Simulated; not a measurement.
**Bilayer T-SnSe2: surface electronic structure**

Aim: the bands that angle-resolved photoemission would see on bilayer T-SnSe2, and the vacuum level. Spin–orbit coupling is left out of the bands unless a step names it.

Main program and level: unnamed code; DFT, PBEsol, plane-wave PAW, default files, scalar-relativistic.

**1. Set-up**

The cell holds 6 atoms: 4 Se and 2 Sn. Cell: a = 3.811 Å, b = 3.811 Å, c = 24.192 Å, α = 90.0°, β = 90.0°, γ = 120.0°. It derives from SnSe2. How the cell was made: sheets cut from a layered crystal; 2 sheets; fields of 0 to 0.4 V/Å follow. Regions: L1, 1 atom (1 Se); L2, 1 atom (1 Sn); L3, 1 atom (1 Se); rest, 3 atoms (2 Se and 1 Sn). Vacuum lies along c.

**2. Relaxation**

Levels and vacuum steps follow bond lengths, so the atoms are relaxed first. A dispersion term is on, which sets the spacing of the sheets.

Contents of input.yaml:

```yaml
crystal:
  lattice:
    - [3.811, 0.0, 0.0]
    - [-1.9055, 3.300422814, 0.0]
    - [0.0, 0.0, 24.191728]
  atoms:
    - { symbol: Se, position: [0.333333333, 0.666666667, 0.689976673] }
    - { symbol: Sn, position: [0.0, 0.0, 0.626820209] }
    - { symbol: Se, position: [0.666666667, 0.333333333, 0.563663745] }
    - { symbol: Se, position: [0.333333333, 0.666666667, 0.436336255] }
    - { symbol: Sn, position: [0.0, 0.0, 0.373179791] }
    - { symbol: Se, position: [0.666666667, 0.333333333, 0.310023327] }
kpoints:
  mp_grid: { grid: [6, 6, 1] }
scf:
  occupations: { method: fermi_dirac, width: 0.02 }
  n_extra_bands: 8
hamiltonian:
  xc: pbesol
  pseudopotentials: { kind: paw }
  dispersion: d3bj
output:
  forces: true
  write_potential: true
  volumetric_format: []
relax:
  f_tol: 0.03
  max_steps: 45
```

Run with:

```sh
> dft run input.yaml --threads 4 --pin off --max-ram 11264MiB --backend cpu --events-out ev --progress --plain --runs-dir out
```

Numbers of over 12 decimals in the logs are rounded to 6 here.

The log of the run:

```text
scf.n_extra_bands = 8 over 46 filled bands (N_el = 92.0): the run solves 54 bands
Engine: dft, aarch64-unknown-linux-gnu
Pseudopotentials: kind: paw
Pseudopotential: Se, paw, valence charge 16, recommended cutoff 420 eV (normal), Se.paw
Pseudopotential: Sn, paw, valence charge 14, recommended cutoff 420 eV (normal), Sn.paw
Functional definition: PBEsol
  exchange = pbesol_x
  correlation = pbesol_c
Crystal: 6 atoms, lattice volume = 304.281 Å³
Basis set: ecut = 420 eV, 5937 PW (Γ), exchange–correlation on 54×54×324 points (8 copies of the dense FFT grid, shifted against one another)
Bands: 54, of which v1, the nominal top of the filled ones, is band 46 counted from 1 (45 counted from 0)
Symmetry: 12 space group operations
Space group: P-3m1 (ITA 164), of the structure as read, at distance tolerance 6.7e-5 Å
k-points: 7 of 36
Non-local potential: Se, projectors of the file, l = 0: 2, l = 1: 2, l = 2: 3, l = 3: 1
Non-local potential: Sn, projectors of the file, l = 0: 2, l = 1: 2, l = 2: 2, l = 3: 2
PAW form: soft (Blöchl's): semilocal exchange-correlation on the pseudo side does not see the compensation charge
PAW frozen core: Se, regenerated for the run's functional, and the local potential with it (the file was generated under x = pbe(κ = 0.804, μ = 0.219515), c = pbe(β = 0.066725))
PAW frozen core: Sn, regenerated for the run's functional, and the local potential with it (the file was generated under x = pbe(κ = 0.804, μ = 0.219515), c = pbe(β = 0.066725))
PAW one-centre angular grid: Se, 590 points (default); XC on 64 Gauss nodes
PAW one-centre angular grid: Sn, 590 points (default); XC on 64 Gauss nodes
Initial density: superposition of atomic densities (neutral atoms: chi_scale 0, normalization atom), corrected by the library's trained network
Initial wavefunctions: pseudopotential atomic-orbital guess
Functional: x = pbesol(κ = 0.804, μ = 0.123457), c = pbesol(β = 0.046)
SCF iter   1: F=—  HF=-33599.894991 eV  |F-HF|=—  |Δ(HF+E_count)|=         —  Δρ=1.76e-3  dr2=2.07e-2  ethr=1.77e-3  ⟨swp⟩=8.9  Hψ=1594  notcnv=0
preconditioner: auto → Resta (q_TF=auto, 2.235 Å⁻¹)  ε∞=2.0  [insulator: Δε(μ)=0.811 eV  Ē_g=15.615 eV  σ=0.020 eV  W_gap=1.00  n_scr=70 (ndim 8)  ℏωp=15.4 eV  f_vac=0.502  D(μ)=0.00/eV (n_scr^D=0)  ε∞_Penn≈2.0  vacuum switching on, ρ_ref=1.8e-2 e/Å³]
SCF iter   2: F=—  HF=-33599.891143 eV  |F-HF|=—  |Δ(HF+E_count)|=   3.85e-3  Δρ=1.20e-3  dr2=2.97e-2  ethr=2.25e-5  ⟨swp⟩=4.1  Hψ=866  notcnv=0  defer=24
SCF iter   3: F=—  HF=-33599.888756 eV  |F-HF|=—  |Δ(HF+E_count)|=   2.39e-3  Δρ=6.74e-4  dr2=7.25e-3  ethr=2.25e-5  ⟨swp⟩=2.9  Hψ=455  notcnv=0  defer=24
SCF iter   4: F=—  HF=-33599.888286 eV  |F-HF|=—  |Δ(HF+E_count)|=   4.70e-4  Δρ=2.82e-4  dr2=8.90e-4  ethr=7.88e-6  ⟨swp⟩=2.0  Hψ=416  notcnv=0  defer=24
SCF iter   5: F=—  HF=-33599.888306 eV  |F-HF|=—  |Δ(HF+E_count)|=   2.04e-5  Δρ=9.66e-5  dr2=4.46e-5  ethr=9.68e-7  ⟨swp⟩=2.0  Hψ=404  notcnv=0  defer=24
SCF iter   6: F=-33599.888322 eV  HF=-33599.888324 eV  |F-HF|=1.83e-6  |Δ(HF+E_count)|=   1.79e-5  Δρ=2.25e-5  dr2=3.12e-6  ethr=2.45e-8  ⟨swp⟩=12.6  Hψ=3629  notcnv=0
SCF 1 converged in 6 iterations: F = -33599.888322 eV  dr2 = 3.12e-6
  greatest PAW one-centre occupation: 1.000 electrons in one spin orbital (limit 2), on the Se atom at site 3 (counted from 0), in its partial waves of l = 2
relax step   1: F+E_penalty+E_count = -33599.88832237 eV  Δ(F+E_penalty+E_count) = +0.000e0 eV  max|allowed force component| = 6.303e-1 eV/Å  Δτ_max = 0.0000 Å  (6 SCF iters, dr2 threshold 2.25e-5 eV, accepted)
Initial density: handed on by an earlier stage of this run
Initial wavefunctions: those handed on with the density
iter 1 solved again at ethr=7.78e-5 eV; its pass at ethr=3.10e-3 eV (dr2=7.16e-2 eV) is discarded
SCF iter   1: F=—  HF=-33599.854668 eV  |F-HF|=—  |Δ(HF+E_count)|=         —  Δρ=5.05e-3  dr2=7.04e-2  ethr=7.78e-5  ⟨swp⟩=2.0  Hψ=1378  notcnv=0  defer=24
preconditioner: auto → Resta (q_TF=auto, 2.235 Å⁻¹)  ε∞=2.0  [insulator: Δε(μ)=0.315 eV  Ē_g=15.255 eV  σ=0.020 eV  W_gap=1.00  n_scr=70 (ndim 8)  ℏωp=15.4 eV  f_vac=0.492  D(μ)=0.01/eV (n_scr^D=0)  ε∞_Penn≈2.0  vacuum switching on, ρ_ref=1.7e-2 e/Å³]
SCF iter   2: F=—  HF=-33599.836220 eV  |F-HF|=—  |Δ(HF+E_count)|=   1.84e-2  Δρ=2.37e-3  dr2=1.84e-2  ethr=7.65e-5  ⟨swp⟩=2.0  Hψ=444  notcnv=0  defer=24
SCF iter   3: F=—  HF=-33599.841050 eV  |F-HF|=—  |Δ(HF+E_count)|=   4.83e-3  Δρ=1.72e-3  dr2=9.44e-2  ethr=2.00e-5  ⟨swp⟩=3.0  Hψ=516  notcnv=0  defer=24
SCF iter   4: F=—  HF=-33599.832396 eV  |F-HF|=—  |Δ(HF+E_count)|=   8.65e-3  Δρ=3.13e-4  dr2=1.43e-3  ethr=2.00e-5  ⟨swp⟩=2.9  Hψ=471  notcnv=0  defer=24
SCF iter   5: F=—  HF=-33599.832272 eV  |F-HF|=—  |Δ(HF+E_count)|=   1.24e-4  Δρ=1.04e-4  dr2=2.80e-5  ethr=1.55e-6  ⟨swp⟩=2.0  Hψ=500  notcnv=0  defer=24
SCF iter   6: F=-33599.832277 eV  HF=-33599.832277 eV  |F-HF|=2.66e-7  |Δ(HF+E_count)|=   5.07e-6  Δρ=1.59e-5  dr2=1.06e-6  ethr=2.70e-8  ⟨swp⟩=12.0  Hψ=3556  notcnv=0
SCF 2 converged in 6 iterations: F = -33599.832277 eV  dr2 = 1.06e-6
relax step   2: F+E_penalty+E_count = -33599.83227680 eV  Δ(F+E_penalty+E_count) = +5.605e-2 eV  max|allowed force component| = 8.251e-1 eV/Å  Δτ_max = 0.1945 Å  (6 SCF iters, dr2 threshold 2.48e-5 eV, rejected (line search))
SCF iter   1: F=—  HF=-33599.970657 eV  |F-HF|=—  |Δ(HF+E_count)|=         —  Δρ=2.81e-3  dr2=2.40e-2  ethr=2.49e-4  ⟨swp⟩=5.1  Hψ=902  notcnv=0  defer=22
preconditioner: auto → Resta (q_TF=auto, 2.235 Å⁻¹)  ε∞=2.0  [insulator: Δε(μ)=0.630 eV  Ē_g=15.509 eV  σ=0.020 eV  W_gap=1.00  n_scr=70 (ndim 8)  ℏωp=15.4 eV  f_vac=0.499  D(μ)=0.00/eV (n_scr^D=0)  ε∞_Penn≈2.0  vacuum switching on, ρ_ref=1.7e-2 e/Å³]
SCF iter   2: F=—  HF=-33599.964034 eV  |F-HF|=—  |Δ(HF+E_count)|=   6.62e-3  Δρ=1.31e-3  dr2=4.96e-3  ethr=2.61e-5  ⟨swp⟩=2.0  Hψ=556  notcnv=0  defer=22
SCF iter   3: F=—  HF=-33599.963288 eV  |F-HF|=—  |Δ(HF+E_count)|=   7.46e-4  Δρ=4.25e-4  dr2=5.26e-3  ethr=5.39e-6  ⟨swp⟩=2.0  Hψ=502  notcnv=0  defer=22
SCF iter   4: F=—  HF=-33599.962797 eV  |F-HF|=—  |Δ(HF+E_count)|=   4.91e-4  Δρ=2.13e-4  dr2=6.02e-4  ethr=5.39e-6  ⟨swp⟩=2.0  Hψ=437  notcnv=0  defer=22
SCF iter   5: F=—  HF=-33599.962757 eV  |F-HF|=—  |Δ(HF+E_count)|=   3.97e-5  Δρ=7.78e-5  dr2=2.43e-5  ethr=6.55e-7  ⟨swp⟩=2.0  Hψ=395  notcnv=0  defer=22
SCF iter   6: F=—  HF=-33599.962837 eV  |F-HF|=—  |Δ(HF+E_count)|=   7.99e-5  Δρ=1.17e-5  dr2=5.04e-7  ethr=2.64e-8  ⟨swp⟩=2.0  Hψ=453  notcnv=0  defer=22
SCF iter   7: F=-33599.962837 eV  HF=-33599.962837 eV  |F-HF|=1.01e-8  |Δ(HF+E_count)|=   1.60e-7  Δρ=3.68e-6  dr2=5.51e-8  ethr=1.09e-10  ⟨swp⟩=10.3  Hψ=2964  notcnv=0
SCF 3 converged in 7 iterations: F = -33599.962837 eV  dr2 = 5.51e-8
  Residual-converged pass: ⟨swp⟩=1.0  Hψ=406  notcnv=0  max |occ|·‖R‖ = 6.9e-9 eV (tolerance 1.0e-8 eV)  dr2=5.51e-8  dr2_onsite=1.17e-8  max |Δocc| = 5.4e-17
relax step   3: F+E_penalty+E_count = -33599.96283701 eV  Δ(F+E_penalty+E_count) = -7.451e-2 eV  max|allowed force component| = 6.384e-2 eV/Å  Δτ_max = 0.0937 Å  (7 SCF iters, accepted)
[...]
relax step   4: F+E_penalty+E_count = -33599.98780023 eV  Δ(F+E_penalty+E_count) = -2.496e-2 eV  max|allowed force component| = 4.332e-2 eV/Å  Δτ_max = 0.0972 Å  (7 SCF iters, accepted)
[...]
relax step   5: F+E_penalty+E_count = -33599.98916130 eV  Δ(F+E_penalty+E_count) = -1.361e-3 eV  max|allowed force component| = 3.941e-2 eV/Å  Δτ_max = 0.0075 Å  (6 SCF iters, accepted)
SCF iter   1: F=—  HF=-33600.008715 eV  |F-HF|=—  |Δ(HF+E_count)|=         —  Δρ=5.40e-3  dr2=5.09e-2  ethr=5.98e-4  ⟨swp⟩=5.4  Hψ=1008  notcnv=0  defer=15
preconditioner: auto → Resta (q_TF=auto, 2.235 Å⁻¹)  ε∞=2.0  [insulator: Δε(μ)=0.631 eV  Ē_g=15.560 eV  σ=0.020 eV  W_gap=1.00  n_scr=70 (ndim 8)  ℏωp=15.4 eV  f_vac=0.517  D(μ)=0.00/eV (n_scr^D=0)  ε∞_Penn≈2.0  vacuum switching on, ρ_ref=1.8e-2 e/Å³]
SCF iter   2: F=—  HF=-33600.001231 eV  |F-HF|=—  |Δ(HF+E_count)|=   7.48e-3  Δρ=2.57e-3  dr2=2.71e-2  ethr=5.54e-5  ⟨swp⟩=2.4  Hψ=480  notcnv=0  defer=22
SCF iter   3: F=—  HF=-33600.003957 eV  |F-HF|=—  |Δ(HF+E_count)|=   2.73e-3  Δρ=2.03e-3  dr2=6.46e-2  ethr=2.94e-5  ⟨swp⟩=2.9  Hψ=468  notcnv=0  defer=22  recentre
SCF iter   4: F=—  HF=-33599.997279 eV  |F-HF|=—  |Δ(HF+E_count)|=   6.68e-3  Δρ=4.00e-4  dr2=3.17e-4  ethr=2.94e-5  ⟨swp⟩=2.9  Hψ=458  notcnv=0  defer=22
SCF iter   5: F=—  HF=-33599.997317 eV  |F-HF|=—  |Δ(HF+E_count)|=   3.77e-5  Δρ=8.17e-5  dr2=1.35e-5  ethr=3.44e-7  ⟨swp⟩=2.3  Hψ=485  notcnv=0  defer=22
SCF iter   6: F=—  HF=-33599.997403 eV  |F-HF|=—  |Δ(HF+E_count)|=   8.59e-5  Δρ=2.03e-5  dr2=2.69e-6  ethr=1.47e-8  ⟨swp⟩=2.9  Hψ=730  notcnv=0  defer=22
SCF iter   7: F=-33599.997402 eV  HF=-33599.997402 eV  |F-HF|=3.19e-8  |Δ(HF+E_count)|=   2.72e-7  Δρ=4.19e-6  dr2=6.53e-8  ethr=1.09e-10  ⟨swp⟩=8.9  Hψ=2778  notcnv=0
SCF 6 converged in 7 iterations: F = -33599.997402 eV  dr2 = 6.53e-8
relax step   6: F+E_penalty+E_count = -33599.99740248 eV  Δ(F+E_penalty+E_count) = -8.241e-3 eV  max|allowed force component| = 1.804e-2 eV/Å  Δτ_max = 0.1201 Å  (7 SCF iters, accepted)
NSCF: frozen V_eff on 7 k-points
the band table was solved once a step of the walk had ended and its energy, with any forces and stress, was formed, with the checks that follow a solve (1960 applications of the Hamiltonian). They found nothing against the state; the energy, forces and stress were not computed again (output.eigenvalues in the input reference)
SCF converged after 7 iterations
Free energy (F): -33599.997402 eV
Harris-Foulkes:  -33599.997402 eV  (|F-HF|=3.19e-8)
Internal energy: -33599.997402 eV  (E = F + TS)
E sigma→0 (E₀):  -33599.997402 eV
Entropy (-TS):   -0.000000 eV (-0.000 meV/atom)
Fermi energy:    1.532640 eV
--- Per-component energies (eV) ---
  E_band       = -2356.885268
  E_kinetic    = 851.489561
  E_local      = -85938.038442  (includes V_loc(G=0)·N_el)
  E_nonlocal   = -2428.890136
  E_hartree    = 42797.649765
  E_xc         = -1169.967527
  E_vxc        = -584.519813  (∫ρ·V_xc dr)
  E_paw        = -15610.571679  (= ΣΔE_a)
  E_vpaw       = 147.740103  (= ΣTr[D̂ρ^β])
  E_aug_tail   = -0.002490  (compensation charges beyond the density's cutoff)
  E_ewald      = 27895.409168
  E_disp       = -1.679104  (pairwise vdW)
  E_core_change = 4.603481  (= ΣΔE_core)
  E_smearing   = -0.000000  (= −TS)
  E_closure    = 0.000000  (closes the sum)
  Σ components = -33599.997402   (vs F -33599.997402, Δ=0.00e0)
--- Forces (eV/Å), atoms counted from 1 ---
  atom   1  Se    -0.00000000     0.00000000     0.00021785
  atom   2  Sn     0.00000000     0.00000000     0.01522239
  atom   3  Se     0.00000000     0.00000000     0.01803857
  atom   4  Se     0.00000000     0.00000000    -0.01803857
  atom   5  Sn    -0.00000000     0.00000000    -0.01522239
  atom   6  Se    -0.00000000     0.00000000    -0.00021785
  max |Σ_I F_I| component: 3.90e-18 eV/Å
--- Band table (eV; the first three rows and the last of 7) ---
  k-point 0: bands = [... 42 lower, 0.8324, 0.8324, 1.0324, 1.0324, 2.4084, 3.4169, 4.0548, 4.2833, ... 4 higher]
  k-point 1: bands = [... 42 lower, -0.0634, 0.8138, 1.0902, 1.1638, 3.0440, 3.5595, 4.8133, 5.2658, ... 4 higher]
  k-point 2: bands = [... 42 lower, 0.0180, 0.5191, 0.6157, 1.0257, 2.2132, 2.6887, 5.1150, 5.3327, ... 4 higher]
  k-point 6: bands = [... 42 lower, -0.4289, -0.4289, 0.7482, 0.7482, 2.2910, 3.4218, 5.9173, 5.9173, ... 4 higher]
--- Relaxed structure (6 steps of the walk, 5 accepted, 0 SCFs on fresh bases) ---
  F+E_penalty+E_count = -33599.99740248 eV   max|allowed force component| = 1.804e-2 eV/Å
  atoms:
    - { symbol: Se, position: [0.333333, 0.666667, 0.681276] }
    - { symbol: Sn, position: [0, 0, 0.616181] }
    - { symbol: Se, position: [0.666667, 0.333333, 0.550832] }
    - { symbol: Se, position: [0.333333, 0.666667, 0.449168] }
    - { symbol: Sn, position: [0, 0, 0.383819] }
    - { symbol: Se, position: [0.666667, 0.333333, 0.318724] }
```

Wall time 11 s (4 threads of Arm Neoverse V1, shared host); peak memory 0.77 GiB; 40 s of CPU time.

Step by step:

```tsv
step	energy less that of the first step (eV)	largest force component (eV/Å)
1	0.0000	0.6303
2	0.0560	0.8251
3	-0.0745	0.0638
4	-0.0995	0.0433
5	-0.1008	0.0394
6	-0.1091	0.0180
```

Relaxation step 2 was tried and not accepted.

The run keeps the 12 symmetry operations that it works with, so distortions that break them were not tested.

The atoms that moved most (Å):

```tsv
atom	dx	dy	dz	length
Se4	0.000	0.000	0.310	0.310
Se3	0.000	0.000	-0.310	0.310
Sn2	0.000	0.000	-0.257	0.257
Sn5	0.000	0.000	0.257	0.257
Se6	0.000	0.000	0.210	0.210
Se1	0.000	0.000	-0.210	0.210
```

Final coordinates:

```cif
data_structure
_symmetry_space_group_name_H-M 'P 1'
_symmetry_Int_Tables_number 1
_cell_length_a 3.8110
_cell_length_b 3.8110
_cell_length_c 24.1917
_cell_angle_alpha 90.000
_cell_angle_beta 90.000
_cell_angle_gamma 120.000
_cell_volume 304.28
loop_
_atom_site_label
_atom_site_type_symbol
_atom_site_fract_x
_atom_site_fract_y
_atom_site_fract_z
_atom_site_occupancy
Se1 Se 0.33333 0.66667 0.68128 1
Sn2 Sn 0.00000 0.00000 0.61618 1
Se3 Se 0.66667 0.33333 0.55083 1
Se4 Se 0.33333 0.66667 0.44917 1
Sn5 Sn 0.00000 0.00000 0.38382 1
Se6 Se 0.66667 0.33333 0.31872 1
```

This step gave:

```yaml
free_energy: -33599.9974 eV
fermi_energy: 1.533 eV
symmetry_operations: 12
gap_on_the_k_mesh: 0.6372 eV
ionisation_potential_upper_face: 5.870 eV
upper_vacuum_level_less_the_lowest_empty_level_kohn_sham_affinity: 5.232 eV
ionisation_potential_lower_face: 5.870 eV
```

The relaxation ends 18 meV an atom lower, with a largest force component of 0.018 eV/Å.

**3. Bands by layer**

The main run: bands along the zone's path, each state's share in the top and middle regions, the DOS and the planar potential.

Contents of input.yaml:

```yaml
crystal:
  lattice:
    - [3.8110000001, 0.0, 0.0]
    - [-1.9055000001, 3.3004228139, 0.0]
    - [0.0, 0.0, 24.191728]
  atoms:
    - { symbol: Se, position: [0.3333333333, 0.6666666667, 0.6812757922] }
    - { symbol: Sn, position: [0.0, 0.0, 0.6161808815] }
    - { symbol: Se, position: [0.6666666667, 0.3333333333, 0.5508321641] }
    - { symbol: Se, position: [0.3333333333, 0.6666666667, 0.4491678359] }
    - { symbol: Sn, position: [0.0, 0.0, 0.3838191185] }
    - { symbol: Se, position: [0.6666666667, 0.3333333333, 0.3187242078] }
kpoints:
  mp_grid: { grid: [12, 12, 1] }
scf:
  occupations: { method: fermi_dirac, width: 0.02 }
  n_extra_bands: 10
hamiltonian:
  xc: pbesol
  pseudopotentials: { kind: paw }
output:
  forces: true
  write_potential: true
  volumetric_format: []
  dos:
    projected: true
    de: 0.05
    e_range: [-30, 12]
    method: { smearing: { sigma: 0.12, scheme: gaussian } }
  eigenstates:
    kpoints:
      - [0.33333333, 0.33333333, 0.0]
      - [0.31666667, 0.31666667, 0.0]
      - [0.3, 0.3, 0.0]
      - [0.28333333, 0.28333333, 0.0]
      - [0.26666667, 0.26666667, 0.0]
      - [0.25, 0.25, 0.0]
      # [... 40 more points ...]
      - [0.36666667, 0.26666667, 0.0]
      - [0.35, 0.3, 0.0]
    e_range: [-8.0, 6.0]
    unfold:
      supercell_matrix: [[1, 0, 0], [0, 1, 0], [0, 0, 1]]
      layers:
        axis: 3
        edges: [0.153379, 0.416493, 0.416593, 0.583406, 0.583506, 0.846621]
```

The log of the run:

```text
[...]
Crystal: 6 atoms, lattice volume = 304.281 Å³
Basis set: ecut = 420 eV, 5937 PW (Γ), exchange–correlation on 54×54×324 points (8 copies of the dense FFT grid, shifted against one another)
Bands: 56, of which v1, the nominal top of the filled ones, is band 46 counted from 1 (45 counted from 0)
Symmetry: 12 space group operations
[...]
k-points: 19 of 144
[...]
SCF iter   1: F=—  HF=-33598.349043 eV  |F-HF|=—  |Δ(HF+E_count)|=         —  Δρ=1.78e-3  dr2=1.98e-2  ethr=1.77e-3  ⟨swp⟩=8.7  Hψ=4410  notcnv=0  defer=2
[...]
SCF iter   8: F=-33598.342885 eV  HF=-33598.342885 eV  |F-HF|=4.73e-8  |Δ(HF+E_count)|=   1.21e-7  Δρ=3.75e-6  dr2=4.96e-8  ethr=1.09e-10  ⟨swp⟩=17.8  Hψ=8735  notcnv=0
SCF 1 converged in 8 iterations: F = -33598.342885 eV  dr2 = 4.96e-8
[...]
NSCF: frozen V_eff on 48 k-points
WARN: The output density's exchange-correlation potential varies sharply where the density is thin. Do not read a vacuum level from v_tot or v_xc, or from such a field of the output density. On a cell that repeats whose density bears no net charge and no dipole along the vacuum's axis use v_es (v_loc + v_h of the components); under efield.dipole_correction with no amplitude use v_es + v_field, which holds any externa [...]
SCF converged after 8 iterations
Free energy (F): -33598.342885 eV
[...]
Internal energy: -33598.342885 eV  (E = F + TS)
E sigma→0 (E₀):  -33598.342885 eV
Entropy (-TS):   -0.000000 eV (-0.000 meV/atom)
Fermi energy:    1.551629 eV
[...]
--- Forces (eV/Å), atoms counted from 1 ---
  atom   1  Se    -0.00000000     0.00000000     0.08486812
  atom   2  Sn     0.00000000    -0.00000000     0.09742819
  atom   3  Se     0.00000000    -0.00000000     0.03242951
  atom   4  Se     0.00000000     0.00000000    -0.03242951
  atom   5  Sn    -0.00000000     0.00000000    -0.09742819
  atom   6  Se     0.00000000    -0.00000000    -0.08486812
  max |Σ_I F_I| component: 2.78e-17 eV/Å
--- Band table (eV; the first three rows and the last of 19) ---
  k-point 0: bands = [... 42 lower, 0.8255, 0.8255, 1.0239, 1.0239, 2.4029, 3.4119, 4.0497, 4.2765, ... 6 higher]
  k-point 1: bands = [... 42 lower, 0.6067, 0.8590, 0.9380, 1.1076, 2.9496, 3.4961, 4.4625, 4.6067, ... 6 higher]
  k-point 2: bands = [... 42 lower, -0.0705, 0.8062, 1.0832, 1.1552, 3.0379, 3.5531, 4.8081, 5.2600, ... 6 higher]
  k-point 18: bands = [... 42 lower, -0.4351, -0.4351, 0.7411, 0.7411, 2.2847, 3.4152, 5.9121, 5.9121, ... 6 higher]
```

It took 16 s on 4 threads; peak memory 0.97 GiB; 63 s of CPU time.

Reading the cycles: dr2 is the Hartree energy of the density residual (eV), the measure of convergence; HF is the Harris–Foulkes estimate of the energy, which meets the free energy F at convergence.

This step gave:

```
free energy                                                         : -33598.3429 eV
Fermi energy                                                        : 1.552 eV
gap on the k-mesh                                                   : 0.6007 eV
zero of energy                                                      : valence-band maximum
share of occupied states in no projected shell                      : 0.0047 of the occupied states in the window
ionisation potential, upper face                                    : 5.803 eV
upper vacuum level less the lowest empty level (Kohn–Sham affinity) : 5.243 eV
ionisation potential, lower face                                    : 5.803 eV
gap on the path                                                     : 0.5607 eV
```

A(k,E), total over k along the path and E. Zero: valence-band maximum.

Values in eV⁻¹, 12 rows by 16 columns, each cell a mean:
```
1.5 2.0 2.4 2.7 2.7 2.3 2.0 2.2 2.9 3.2 2.8 2.7 3.7 3.0 3.1 1.8
0.6 1.0 1.1 1.9 2.7 2.9 3.1 2.7 2.3 1.7 1.7 1.7 1.8 1.6 0.6 0.4
0.1 0.1 0.1 0.1 0.2 1.2 1.9 1.6 0.5 0.1 0.1 0.1 0.1 0.1 0.1 0.1
0.9 1.2 1.8 1.7 1.7 1.6 1.3 1.6 1.7 1.4 0.8 0.1 0.1 0.5 1.2 0.9
0.9 0.5 0.1 0.1 0.1 0.1 0.7 0.3 0.1 0.4 1.1 1.7 1.7 1.2 0.6 0.9
1.7 1.7 1.7 1.7 2.7 4.2 5.9 4.9 2.7 2.7 2.7 2.0 1.8 1.4 1.5 1.8
1.7 1.4 2.0 2.8 2.9 3.7 2.2 3.4 4.2 2.7 1.4 1.7 1.7 2.2 2.1 1.7
0.3 1.6 1.9 2.1 2.8 1.1 0.6 0.7 1.7 2.2 2.9 2.8 2.8 2.3 1.3 0.3
3.3 2.7 2.6 2.2 0.5 0.0 0.0 0.0 0.2 1.4 1.4 1.1 0.7 1.4 2.7 3.4
1.7 1.7 1.0 0.1 0.0 0.1 0.1 0.1 0.1 0.1 0.9 1.7 1.5 1.7 1.5 1.7
0.1 0.1 0.1 0.6 1.6 1.4 1.1 1.3 1.5 1.1 0.3 0.1 0.1 0.1 0.1 0.1
1.1 1.8 1.7 1.1 0.3 0.3 0.4 0.4 0.2 0.7 1.6 1.8 1.6 1.8 1.6 1.1
```
Columns: k along the path (Å⁻¹) from 0 to 2.60; rows upwards: E (eV) from -7.38 to 5.65.

[end of part 1 of 4]

[Logs are printed without paths, hosts, clocks, repeated set-up lines and the standing remarks that a program may print on its own settings, such as how far it seeks lower states.]

[Hosts, paths, dates, database ids (printed as entryN), source tags and the programs' standing remarks are cut or masked in the printed files.]

[Maps of the electrostatic potential energy from the program leave out the sawtooth potential of an applied field or a dipole correction, so their vacuum need not be flat; work functions include it.]
